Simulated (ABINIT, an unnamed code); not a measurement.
# AgCl (Pm-3m): Bethe-Salpeter spectra with ABINIT, part 4 of 4

Wanted: excitons and ε₂ of AgCl (Pm-3m), with cost.

ABINIT 10.8.3 and the unnamed code; LDA and many-body steps on it, plane waves. Known limits of the many-body steps: not at the basis limit; d shell near the gap, gap tends to lie low; no spin-orbit coupling; coarse k mesh; bindings not settled in the k mesh.

So far. Step 12 (Empty states on the mesh, 8×8×8 mesh, 27 bands): On this mesh the gap is 0.448 eV.

## Step 14: Two recursion steps

Level of this step: Bethe-Salpeter equation on LDA with a scissors shift, plane waves, norm-conserving pseudopotentials (ABINIT).

File run.abi:

```
acell 3*1.0 Angstrom
rprim 
  3.433973000000 0.000000000000 0.000000000000
  0.000000000000 3.433973000000 0.000000000000
  0.000000000000 0.000000000000 3.433973000000
ntypat 2
znucl 47 17
natom 2
typat 1 2
xred 
  0.000000000000 0.000000000000 0.000000000000
  0.500000000000 0.500000000000 0.500000000000
pp_dirpath "pseudos"
pseudos "Ag.upf, Cl.upf"
ecut 39
ngkpt 4 4 4
nshiftk 1
shiftk 0 0 0
kptopt 1
chksymbreak 0
istwfk *1
occopt 1
irdwfk 1
optdriver 99
bs_calctype 1
mbpt_sciss 1.435 eV
bs_loband 10
nband 15
bs_exchange_term 1
bs_coulomb_term 11
bs_coupling 0
bs_algorithm 2
bs_freq_mesh 0 6 0.05 eV
zcut 0.15 eV
ecuteps 4
ecutwfn 19.5
inclvkb 2
irdscr 1
bs_haydock_niter 2
indata_prefix "in"
outdata_prefix "out"
tmpdata_prefix "tmp"
```

Command:

```
OMP_NUM_THREADS=1 mpirun -n 4 abinit run.abi > log
```

Numbers of over 12 decimals in the logs are rounded to 6 here.

Output:

```text
.Version 10.8.3 of ABINIT. v10.8.2 released Aug 2026.

 Symmetries : space group Pm -3 m (#221); Bravais cP (primitive cubic)
[... echo of the input left out ...]
== DATASET  1 ==================================================================
-   mpi_nproc: 4, omp_nthreads: 1 (-1 if OMP is not activated)

--- !DatasetInfo
iteration_state: {dtset: 1, }
dimensions: {natom: 2, nkpt: 10, mband: 15, nsppol: 1, nspinor: 1, nspden: 1, mpw: 1141, }
cutoff_energies: {ecut:  19.5, pawecutdg:  -1.0, }
electrons: {nelect:   2.60000000E+01, charge:   0.00000000E+00, occopt:   1.00000000E+00, tsmear:   1.00000000E-02, }

 Exciton: Calculation of dielectric properties by solving the Bethe-Salpeter equation
 in frequency domain and reciprocal space on a transitions basis set.
 Based on a program developed by L. Reining, V. Olevano, F. Sottile,
 S. Albrecht, and G. Onida. Incorporated in ABINIT by M. Giantomassi.

.Using double precision arithmetic ; gwpc =  8

[... cell and pseudopotentials left out ...]
--------------------------------------------------------------------------------

 ==== K-mesh for the wavefunctions ====
 Number of points in the irreducible wedge :    10
[... list of points left out ...]
 Together with 48 symmetry operations and time-reversal symmetry
 yields    64 points in the full Brillouin Zone.

 ==== Q-mesh for the screening function ====
 Number of points in the irreducible wedge :    10
[... list of points left out ...]
 Together with 48 symmetry operations and time-reversal symmetry
 yields    64 points in the full Brillouin Zone.

 vcoul_init : cutoff-mode = AUXILIARY_FUNCTION
 q-points for optical limit:   1
     1)      0.000010    0.000020    0.000030
 setmesh: FFT mesh size selected  =    20x   20x   20
[...]
q = (  1.032799  0.000000  0.000000) [r.l.u.]
 q = (  0.000000  1.032799  0.000000) [r.l.u.]
 q = (  0.000000  0.000000  1.032799) [r.l.u.]
 q = (  1.032799  0.000000  0.000000) [r.l.u.]
 q = (  0.000000  1.032799  0.000000) [r.l.u.]
 q = (  0.000000  0.000000  1.032799) [r.l.u.]
 Number of electrons calculated from density =   25.9777; Expected =   26.0000
 average of density, n =  0.095063
 r_s =    1.3592
 omega_plasma =   29.7415 [eV]

. Writing resonant excitonic Hamiltonian on file out_BSR; file size=   0.00 [Gb].
 Writing KS-RPA macroscopic dielectric function without local fields to file: out_RPA_NLF_MDF
 Writing GW-RPA macroscopic dielectric function without local fields to file: out_GW_NLF_MDF
 WARNING: Haydock algorithm did not converge within   2.00E-02 after 2 iterations.
 WARNING: Haydock algorithm did not converge within   2.00E-02 after 2 iterations.
 WARNING: Haydock algorithm did not converge within   2.00E-02 after 2 iterations.
 WARNING: Haydock algorithm did not converge within   2.00E-02 after 2 iterations.
 WARNING: Haydock algorithm did not converge within   2.00E-02 after 2 iterations.
 WARNING: Haydock algorithm did not converge within   2.00E-02 after 2 iterations.
 Writing EXC Macroscopic dielectric function to file: out_EXC_MDF

 Macroscopic dielectric function:
 omega [eV] <KS_RPA_nlf>  <GW_RPA_nlf>  <BSE>
   0.0000   6.5439   0.0000   4.7590   0.0000   8.8816   0.0000
   0.0500   6.5459   0.0126   4.7595   0.0029   8.8824   0.0046
   0.1000   6.5521   0.0253   4.7609   0.0058   8.8847   0.0091
[...]
0.4000   6.6804   0.1091   4.7898   0.0236   8.9298   0.0349
   0.4500   6.7185   0.1254   4.7982   0.0267   8.9423   0.0387

== END DATASET(S) ==============================================================
================================================================================

 -outvars: echo values of variables after computation  --------
           etotal      0.0000000000E+00
            nband          15
             nkpt          10
          spgroup         221
 [... the other variables as echoed above ...]

 Calculation completed.
```

The run ended normally, though the input holds a fault or crude settings.

The fault put into this input: two recursion steps.

## Step 15: The runs together

```
                           run   mesh  transitions  broadening (eV)  direct gap (eV)  lowest state (eV)  binding (eV)  mesh cell's term (eV)  tallest peak (eV)  height
                      excitons  4×4×4         1536             0.15            3.222              2.878         0.344                  0.356               3.90    16.1
    triplet (no exchange term)  4×4×4         1024             0.15            3.222              2.859         0.363                  0.356                  -       -
           beyond Tamm-Dancoff  4×4×4         1024             0.15            3.222              2.880         0.342                  0.356               3.90    15.6
               model screening  4×4×4         1536             0.15            3.222                  -             -                  0.472               3.75    15.8
denser, shifted k mesh (6×6×6)  6×6×6         5184             0.15            3.366                  -             -                  0.315               6.45    7.31
denser, shifted k mesh (8×8×8)  8×8×8         6144             0.15            3.300                  -             -                  0.236               5.45    6.05
```

## Step 16: Summary of results

```
excitons                       : lowest state 2.878 eV (not settled in the k mesh)
triplet (no exchange term)     : lowest state 2.859 eV (not settled in the k mesh)
beyond Tamm-Dancoff            : lowest state 2.880 eV (not settled in the k mesh)
model screening                : tallest peak 3.8 eV
denser, shifted k mesh (6×6×6) : tallest peak 6.5 eV
denser, shifted k mesh (8×8×8) : tallest peak 5.5 eV
```

In words: On the 4×4×4 mesh the lowest exciton lies at 2.878 eV, 0.344 eV below the direct gap; one cell of the mesh carries a screened Coulomb term of 0.36 eV, so this binding is not shown settled. Triplet (no exchange term), against «excitons (4×4×4)»: the lowest state moves by −0.019 eV (keys changed: nband, bs_exchange_term and bs_freq_mesh). Triplets are dark. Beyond Tamm-Dancoff, against «excitons (4×4×4)»: the lowest state stays within 0.01 eV (keys changed: nband, bs_coupling and bs_freq_mesh). Model screening, against «excitons (4×4×4)»: the tallest peak goes from 3.90 eV to 3.75 eV (keys changed: bs_coulomb_term, bs_algorithm, irdscr, mdf_epsinf, irdden, bs_haydock_niter and bs_haydock_tol). Denser, shifted k mesh (6×6×6), against «model screening (4×4×4)»: the tallest peak goes from 3.75 eV to 6.45 eV (keys changed: ngkpt, shiftk, kptopt and ecuteps). Denser, shifted k mesh (8×8×8), against «denser, shifted k mesh (6×6×6)»: the tallest peak goes from 6.45 eV to 5.45 eV (keys changed: ngkpt, bs_loband and the band window). For «beyond Tamm-Dancoff» the program prints the energy to 0.01 eV alone, so further digits and smaller shifts mean nothing. A rigid shift treats all transitions alike. In the G0W0 table the openings from the upper filled bands to the empty bands at the same k run from +1.36 to +1.69 eV (median +1.59), where the shift is +1.44 eV, so peaks stand off by such differences. Lines within a few meV of each other can be one level split by numerical noise, or distinct levels. Screening is static and electronic alone, and only transitions inside the band window count. The 4×4×4 mesh is coarse for this cell, which bears on the long-range parts of exchange and screening. A d shell, filled or nearly so, lies near the gap. One-shot GW converges very slowly in bands there, not always from below, and on a semilocal start the gap tends to come out low; starts rich in exact exchange can overshoot instead. The many-body steps are scalar-relativistic: spin-orbit coupling is not in them.

[Paths, hosts, dates, memory and timing lines, banners, echoed tables and standing remarks are left out of the program output.]

[Logs are printed without paths, hosts, clocks, repeated set-up lines and the standing remarks that a program may print on its own settings, such as how far it seeks lower states.]

[Runs of the session that timed out or met a known fault of the program may be left out.]

[Hosts, paths, dates, database ids (printed as entryN), source tags and the programs' standing remarks are cut or masked in the printed files.]

[G0W0 gaps are taken among the corrected bands and points alone; a level outside them can change the order at an edge.]

[Where the unnamed code stands beside ABINIT at settings called matched, ABINIT's density can come from a denser mesh and the files from another edition; pairs whose starting gaps differed by over 0.03 eV were left out, so agreement reads better than it is.]
